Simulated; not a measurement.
# Grüneisen parameters and expansion of TaC (Fm-3m)

Aim: how the vibrations of TaC shift with volume, and the expansion that follows.

Calculated with an electronic-structure code; DFT LDA, scalar-relativistic, plane waves, PAW; PAW set soft_1.

The database entry behind the starting cell differs from later determinations by our own check (0.1 to 0.3 % short, probably kX units), so it need not match the best structure at ambient conditions.

**1. The structure**

It takes space group Fm-3m (No. 225, cubic). The conventional cell has a = 4.446 Å, b = 4.446 Å, c = 4.446 Å, α = 90.00°, β = 90.00°, γ = 90.00°. Nearest to Ta lie 6 C at 2.22 Å. Nearest to C lie 6 Ta at 2.22 Å. Farther neighbours are not listed.

**2. A first coarse run**

A cheap single point shows whether the cell is a metal or an insulator and how far it is from rest; that sets the k-mesh and the occupations of what follows.

Contents of input.yaml:

```yaml
crystal:
  lattice:
    - [0.0, 2.223, 2.223]
    - [2.223, 0.0, 2.223]
    - [2.223, 2.223, 0.0]
  atoms:
    - { symbol: Ta, position: [0.0, 0.0, 0.0] }
    - { symbol: C, position: [0.5, 0.5, 0.5] }
kpoints:
  mp_grid: { grid: [8, 8, 8] }
hamiltonian:
  xc: lda
  pseudopotentials: { kind: paw, paw: { folder: soft_1 }, xc_functional: pbe }
scf:
  occupations: { method: gaussian, width: 0.1 }
  lower_state_search: "off"
output:
  forces: true
  stress: true
  eigenvalues: true
```

Started as:

```console
> dft run input.yaml --threads 8 --pin off --max-ram 16384MiB --backend cpu --events-out ev --progress --plain --runs-dir out
```

Numbers of over 12 decimals in the logs are rounded to 6 here.

What it wrote:

```text
Engine: dft, aarch64-unknown-linux-gnu
Pseudopotentials: kind: paw
Pseudopotential: Ta, paw, valence charge 13, recommended cutoff 420 eV (normal), soft_1/Ta.paw
Pseudopotential: C, paw, valence charge 4, recommended cutoff 420 eV (normal), soft_1/C.paw
Functional definition: SPW92
  exchange = slater_x
  correlation = pw_c
Crystal: 2 atoms, lattice volume = 21.971 Å³
Basis set: ecut = 420 eV, 411 PW (Γ)
Bands: 13, of which v1, the nominal top of the filled ones, is band 9 counted from 1 (8 counted from 0)
Symmetry: 48 space group operations
Space group: Fm-3m (ITA 225), of the structure as read, at distance tolerance 2.8e-5 Å
k-points: 29 of 512
Non-local potential: Ta, projectors of the file, l = 0: 3, l = 1: 2, l = 2: 2, l = 3: 1
Non-local potential: C, projectors of the file, l = 0: 2, l = 1: 2, l = 2: 1
PAW form: soft (Blöchl's): semilocal exchange-correlation on the pseudo side does not see the compensation charge
PAW frozen core: Ta, regenerated for the run's functional, and the local potential with it (the file was generated under x = pbe(κ = 0.804, μ = 0.219515), c = pbe(β = 0.066725))
PAW frozen core: C, regenerated for the run's functional, and the local potential with it (the file was generated under x = pbe(κ = 0.804, μ = 0.219515), c = pbe(β = 0.066725))
PAW one-centre angular grid: Ta, 590 points (default); XC on 64 Gauss nodes
PAW one-centre angular grid: C, 110 points (default); XC on 64 Gauss nodes
Initial density: superposition of atomic densities (chi_scale 0.1, normalization cell, long waves kept (reshape's long-wave potential 0.00 eV rms))
Initial wavefunctions: pseudopotential atomic-orbital guess
Functional: x = slater, c = lda
SCF iter   1: F=—  HF=-9928.600961 eV  |F-HF|=—  |Δ(HF+E_count)|=         —  Δρ=1.05e-1  dr2=3.41e0  ethr=3.10e-3  ⟨swp⟩=4.9  Hψ=1795  notcnv=0
preconditioner: auto → none  [metal: Δε(μ)=0.054 eV  Ē_g=11.015 eV  σ=0.100 eV  W_gap=0.29  n_scr=8 (ndim 8)  ℏωp=23.8 eV  f_vac=0.000  D(μ)=1.60/eV (n_scr^D=14)  sad-step TF]
SCF iter   2: F=—  HF=-9928.151241 eV  |F-HF|=—  |Δ(HF+E_count)|=   4.50e-1  Δρ=7.24e-2  dr2=1.64e0  ethr=3.10e-3  ⟨swp⟩=2.0  Hψ=680  notcnv=0  defer=11
SCF iter   3: F=—  HF=-9927.716550 eV  |F-HF|=—  |Δ(HF+E_count)|=   4.35e-1  Δρ=5.27e-3  dr2=5.52e-3  ethr=3.10e-3  ⟨swp⟩=2.0  Hψ=614  notcnv=0  defer=11
SCF iter   4: F=—  HF=-9927.716337 eV  |F-HF|=—  |Δ(HF+E_count)|=   2.13e-4  Δρ=7.32e-4  dr2=3.24e-5  ethr=3.25e-5  ⟨swp⟩=1.4  Hψ=649  notcnv=0  defer=11
SCF iter   5: F=—  HF=-9927.716419 eV  |F-HF|=—  |Δ(HF+E_count)|=   8.21e-5  Δρ=1.30e-4  dr2=2.64e-6  ethr=1.91e-7  ⟨swp⟩=2.3  Hψ=615  notcnv=0  defer=11
SCF iter   6: F=—  HF=-9927.716418 eV  |F-HF|=—  |Δ(HF+E_count)|=   1.03e-6  Δρ=5.77e-5  dr2=5.30e-7  ethr=1.55e-8  ⟨swp⟩=2.0  Hψ=618  notcnv=0  defer=11
SCF iter   7: F=-9927.716418 eV  HF=-9927.716418 eV  |F-HF|=2.97e-8  |Δ(HF+E_count)|=   2.56e-7  Δρ=1.51e-5  dr2=3.72e-8  ethr=5.88e-10  ⟨swp⟩=4.5  Hψ=1593  notcnv=0
SCF 1 converged in 7 iterations: F = -9927.716418 eV  dr2 = 3.72e-8
  greatest PAW one-centre occupation: 0.999 electrons in one spin orbital (limit 2), on the Ta atom at site 0 (counted from 0), in its partial waves of l = 0
SCF converged after 7 iterations
Free energy (F): -9927.716418 eV
Harris-Foulkes:  -9927.716418 eV  (|F-HF|=2.97e-8)
Internal energy: -9927.711071 eV  (E = F + TS)
E sigma→0 (E₀):  -9927.713744 eV
Entropy (-TS):   -0.005347 eV (-2.674 meV/atom)
Fermi energy:    19.883921 eV
--- Per-component energies (eV) ---
  E_band       = -68.867393
  E_kinetic    = 480.928481
  E_local      = -548.704735  (includes V_loc(G=0)·N_el)
  E_nonlocal   = 18.631831
  E_hartree    = 194.988606
  E_xc         = -366.623664
  E_vxc        = -293.663394  (∫ρ·V_xc dr)
  E_paw        = -8150.155515  (= ΣΔE_a)
  E_vpaw       = -116.032866  (= ΣTr[D̂ρ^β])
  E_aug_tail   = 0.000122  (compensation charges beyond the density's cutoff)
  E_ewald      = -1557.098026
  E_core_change = 0.321830  (= ΣΔE_core)
  E_smearing   = -0.005347  (= −TS)
  E_closure    = -0.000000  (closes the sum)
  Σ components = -9927.716418   (vs F -9927.716418, Δ=0.00e0)
--- Forces (eV/Å), atoms counted from 1 ---
  atom   1  Ta    -0.00000000     0.00000000     0.00000000
  atom   2  C      0.00000000     0.00000000    -0.00000000
  max |Σ_I F_I| component: 9.86e-31 eV/Å
--- Stress (GPa, compression-positive) ---
       -7.410240      -0.000000      -0.000000
        0.000000      -7.410240       0.000000
        0.000000      -0.000000      -7.410240
  P = ⅓ Tr σ = -7.4102 GPa (-74.102 kbar)
--- Band table (eV; the first three rows and the last of 29) ---
  k-point 0: bands = [... 5 lower, 18.3154, 18.3154, 18.3154, 19.2253, 19.2253, 19.2253, 20.3312, 20.3312]
  k-point 1: bands = [... 5 lower, 16.7202, 17.2191, 17.2191, 18.9884, 18.9884, 19.9957, 22.5327, 22.5327]
  k-point 2: bands = [... 5 lower, 14.4885, 15.5797, 15.5797, 20.0884, 20.0884, 20.7278, 25.4854, 25.4854]
  k-point 28: bands = [... 5 lower, 14.3919, 14.7373, 14.7373, 21.2994, 21.2994, 23.7915, 24.6687, 26.1845]
```

Wall time 0.91 s (8 threads of Arm Neoverse V1, shared host); peak memory 0.27 GiB.

Reading the cycles: dr2 is the Hartree energy of the density residual (eV), the measure of convergence; HF is the Harris–Foulkes estimate of the energy, which meets the free energy F at convergence.

Numbers from this step:

- pressure: -7.410 GPa
- volume per atom: 10.99 Å³/atom
- gap on the k-mesh: 0 eV

The start is under -7.4 GPa at this level and looks like a metal on this mesh.

**3. Relaxation**

The vibrations must be taken about the equilibrium of this functional, not about the starting cell, so the structure is relaxed.

Edit input.yaml of step 2 so:

```diff
@@ -9,3 +9,3 @@
 kpoints:
-  mp_grid: { grid: [8, 8, 8] }
+  mp_grid: { grid: [16, 16, 16] }
 hamiltonian:
@@ -20 +20,6 @@
   eigenvalues: true
+relax:
+  adjacent_minimum: "off"
+  f_tol: 0.005
+  max_steps: 80
+  cell: { stress_tol: 0.05 }
```

What it wrote:

```text
[...]
Crystal: 2 atoms, lattice volume = 21.971 Å³
Basis set: ecut = 420 eV, 411 PW (Γ)
Bands: 13, of which v1, the nominal top of the filled ones, is band 9 counted from 1 (8 counted from 0)
Symmetry: 48 space group operations
[...]
k-points: 145 of 4096
[...]
SCF iter   1: F=—  HF=-9928.614708 eV  |F-HF|=—  |Δ(HF+E_count)|=         —  Δρ=1.06e-1  dr2=3.49e0  ethr=3.10e-3  ⟨swp⟩=5.0  Hψ=8991  notcnv=0
[...]
SCF iter   7: F=-9927.724153 eV  HF=-9927.724153 eV  |F-HF|=2.40e-8  |Δ(HF+E_count)|=   1.78e-7  Δρ=1.38e-5  dr2=3.01e-8  ethr=5.88e-10  ⟨swp⟩=6.1  Hψ=7747  notcnv=0
SCF 1 converged in 7 iterations: F = -9927.724153 eV  dr2 = 3.01e-8
[...]
relax step   1: F+E_penalty+E_count = -9927.72415346 eV  Δ(F+E_penalty+E_count) = +0.000e0 eV  max|allowed force component| = 5.588e-30 eV/Å  Δτ_max = 0.0000 Å  P = -7.480 GPa  Ω = 21.971 Å³  (7 SCF iters, dr2 threshold 1.00e-7 eV, accepted)
Crystal: 2 atoms, lattice volume = 21.224 Å³
[...]
iter 1 solved again at ethr=7.51e-5 eV; its pass at ethr=3.10e-3 eV (dr2=1.28e-2 eV) is discarded
[...]
SCF iter   6: F=-9927.732278 eV  HF=-9927.732278 eV  |F-HF|=3.27e-11  |Δ(HF+E_count)|=  2.06e-10  Δρ=4.00e-7  dr2=3.51e-11  ethr=6.47e-12  ⟨swp⟩=1.5  Hψ=5329  notcnv=0
SCF 2 converged in 6 iterations: F = -9927.732278 eV  dr2 = 3.51e-11
relax step   2: F+E_penalty+E_count = -9927.73227777 eV  Δ(F+E_penalty+E_count) = -8.124e-3 eV  max|allowed force component| = 3.221e-30 eV/Å  Δτ_max = 0.0000 Å  P = +4.789 GPa  Ω = 21.224 Å³  energy of the carried Pulay correction = +1.001e-3 eV  (6 SCF iters, dr2 threshold 2.00e-7 eV, accepted)
Crystal: 2 atoms, lattice volume = 21.509 Å³
[...]
SCF iter   6: F=-9927.735965 eV  HF=-9927.735965 eV  |F-HF|=1.09e-11  |Δ(HF+E_count)|=  5.46e-11  Δρ=1.41e-7  dr2=4.56e-12  ethr=1.00e-12  ⟨swp⟩=1.0  Hψ=5244  notcnv=0
SCF 3 converged in 6 iterations: F = -9927.735965 eV  dr2 = 4.56e-12
relax step   3: F+E_penalty+E_count = -9927.73596484 eV  Δ(F+E_penalty+E_count) = -3.687e-3 eV  max|allowed force component| = 9.729e-30 eV/Å  Δτ_max = 0.0000 Å  P = -0.160 GPa  Ω = 21.509 Å³  energy of the carried Pulay correction = +6.146e-4 eV  (6 SCF iters, dr2 threshold 2.00e-7 eV, accepted)
[...]
relax step   4: F+E_penalty+E_count = -9927.73598216 eV  Δ(F+E_penalty+E_count) = -1.733e-5 eV  max|allowed force component| = 3.616e-30 eV/Å  Δτ_max = 0.0000 Å  P = -0.003 GPa  Ω = 21.500 Å³  energy of the carried Pulay correction = +6.272e-4 eV  (6 SCF iters, dr2 threshold 6.39e-8 eV, accepted)
[...]
SCF iter   8: F=-9927.735419 eV  HF=-9927.735419 eV  |F-HF|=3.64e-12  |Δ(HF+E_count)|=  1.82e-12  Δρ=5.88e-11  dr2=4.62e-19  ethr=1.00e-12  ⟨swp⟩=1.7  Hψ=4715  notcnv=0
SCF 5 converged in 8 iterations: F = -9927.735419 eV  dr2 = 4.62e-19
relax step   5: F+E_penalty+E_count = -9927.73541858 eV  Δ(F+E_penalty+E_count) = +5.636e-4 eV  max|allowed force component| = 2.465e-30 eV/Å  Δτ_max = 0.0000 Å  P = -0.038 GPa  Ω = 21.500 Å³  stress off target by 3.80e-2 GPa  SCF on the basis re-selected at this cell (its energy is not comparable with the rows above)  (8 SCF iters)
basis re-selected at this cell: Δ(F+E_penalty+E_count) = +5.636e-4 eV, ΔP = -0.035 GPa vs the last step (what re-selecting the basis moved, of the pressure what is left beyond the Pulay correction that the steps carried, after the strain that the cell walked since its last selection, with what the two solves' SCF thresholds leave and, on support functions, any second-order correction that the steps lacked; it is no m [...]
SCF converged after 8 iterations
Free energy (F): -9927.735419 eV
[...]
Internal energy: -9927.733780 eV  (E = F + TS)
E sigma→0 (E₀):  -9927.734599 eV
Entropy (-TS):   -0.001639 eV (-0.819 meV/atom)
Fermi energy:    20.118850 eV
[...]
--- Stress (GPa, compression-positive) ---
       -0.038027      -0.000000      -0.000000
       -0.000000      -0.038027      -0.000000
       -0.000000      -0.000000      -0.038027
  P = ⅓ Tr σ = -0.0380 GPa (-0.380 kbar)
--- Band table (eV; the first three rows and the last of 145) ---
  k-point 0: bands = [... 5 lower, 18.7500, 18.7500, 18.7500, 19.6812, 19.6812, 19.6812, 20.8319, 20.8319]
  k-point 1: bands = [... 5 lower, 18.1603, 18.5112, 18.5112, 19.2818, 19.2818, 20.0436, 21.6960, 21.6960]
  k-point 2: bands = [... 5 lower, 17.1332, 17.6359, 17.6359, 19.4418, 19.4418, 20.4758, 23.0784, 23.0784]
  k-point 144: bands = [... 5 lower, 14.7698, 15.1497, 15.1497, 21.8134, 21.8134, 24.4092, 25.3255, 26.9056]
--- Relaxed structure (4 steps of the walk, 4 accepted, 1 SCFs on fresh bases) ---
  F+E_penalty+E_count = -9927.73541858 eV   max|allowed force component| = 2.465e-30 eV/Å   (the final SCF, on the basis selected at the relaxed cell)
  cell:  # Å, volume = 21.5001 Å³
    - [0, 2.207005, 2.207005]
    - [2.207005, 0.0, 2.207005]
    - [2.207005, 2.207005, 0]
  atoms:
    - { symbol: Ta, position: [0, 0, 0] }
    - { symbol: C, position: [0.5, 0.5, 0.5] }
```

It took 2.7 s on 8 threads; peak memory 0.35 GiB; 16 s of CPU time.

Step by step:

```
step  energy less that of the first step (eV)  largest force component (eV/Å)  pressure (GPa)  volume (Å³)
   1                                   0.0000                          0.0000           -7.48        21.97
   2                                  -0.0081                          0.0000            4.79        21.22
   3                                  -0.0118                          0.0000           -0.16        21.51
   4                                  -0.0118                          0.0000            0.00        21.50
  5*                                  -0.0113                          0.0000           -0.04        21.50
```

Relaxation steps marked * repeat the geometry before them on a plane-wave basis chosen anew for their cell, so energy and pressure can jump there.

Forces are held to the 48 operations that the run works with; a distortion that breaks them can't arise in this run.

```
conventional cell, symmetrised  before  after  change
                         a (Å)   4.446  4.414  -0.7 %
                         b (Å)   4.446  4.414  -0.7 %
                         c (Å)   4.446  4.414  -0.7 %
              volume (Å³/atom)   10.99  10.75  -2.1 %
```

The relaxed structure:

```xyz
2
Lattice="0.0000 2.2070 2.2070 2.2070 0.0000 2.2070 2.2070 2.2070 0.0000" Properties=species:S:1:pos:R:3 pbc="T T T"
Ta    0.0000    0.0000    0.0000
C     2.2070    2.2070    2.2070
```

This step gave:

```
pressure        : -0.03803 GPa
volume per atom : 10.75 Å³/atom
```

The relaxation ends with a pressure of -0.04 GPa.

**4. Tight relaxation**

The thresholds are tightened for a last relaxation ahead of the phonons, and where mesh or smearing change with them the cell follows.

input.yaml, the sections that differ from step 3:

```yaml
crystal:
  lattice:
    - [0.0, 2.2070045026, 2.2070045026]
    - [2.2070045026, 0.0, 2.2070045026]
    - [2.2070045026, 2.2070045026, 0.0]
  atoms:
    - { symbol: Ta, position: [0.0, 0.0, 0.0] }
    - { symbol: C, position: [0.5, 0.5, 0.5] }
scf:
  occupations: { method: methfessel_paxton, width: 0.2 }
  lower_state_search: "off"
relax:
  adjacent_minimum: "off"
  f_tol: 0.001
  max_steps: 60
  cell: { stress_tol: 0.01 }
# kpoints, hamiltonian, output: as in step 3
```

What it wrote:

```text
[...]
Crystal: 2 atoms, lattice volume = 21.500 Å³
Basis set: ecut = 420 eV, 411 PW (Γ)
Bands: 13, of which v1, the nominal top of the filled ones, is band 9 counted from 1 (8 counted from 0)
Symmetry: 48 space group operations
[...]
k-points: 145 of 4096
[...]
k-point 144: bands = [... 5 lower, 14.7728, 15.1528, 15.1528, 21.8173, 21.8173, 24.4136, 25.3304, 26.9110]
--- Relaxed structure (3 steps of the walk, 3 accepted, 1 SCFs on fresh bases) ---
[...]
cell:  # Å, volume = 21.4965 Å³
    - [0, 2.206884, 2.206884]
    - [2.206884, 0, 2.206884]
    - [2.206884, 2.206884, 0]
  atoms:
    - { symbol: Ta, position: [0, 0, 0] }
    - { symbol: C, position: [0.5, 0.5, 0.5] }
[key lines of the parts left out:]
SCF converged after 4 iterations
Free energy (F): -9927.733795 eV
Fermi energy:    20.123755 eV
P = ⅓ Tr σ = 0.0001 GPa (0.001 kbar)
```

The job ended after 1.9 s (8 threads; peak memory 0.35 GiB; 11 s of CPU time).

Little changed from the start: no atom moved by 0.005 Å and no cell edge by 0.1 %.

This step gave:

```
pressure : 1.11e-4 GPa
```

The residual pressure is 1.1e-4 GPa, small enough for phonons.

[end of part 1 of 4]

[Logs are printed without paths, hosts, clocks, repeated set-up lines and the standing remarks that a program may print on its own settings, such as how far it seeks lower states.]

[Hosts, paths, dates, database ids (printed as entryN), source tags and the programs' standing remarks are cut or masked in the printed files.]

[A step with changed settings may run another functional than the one named; its input shows which.]

[Of the runs on displaced cells, only some may be shown.]
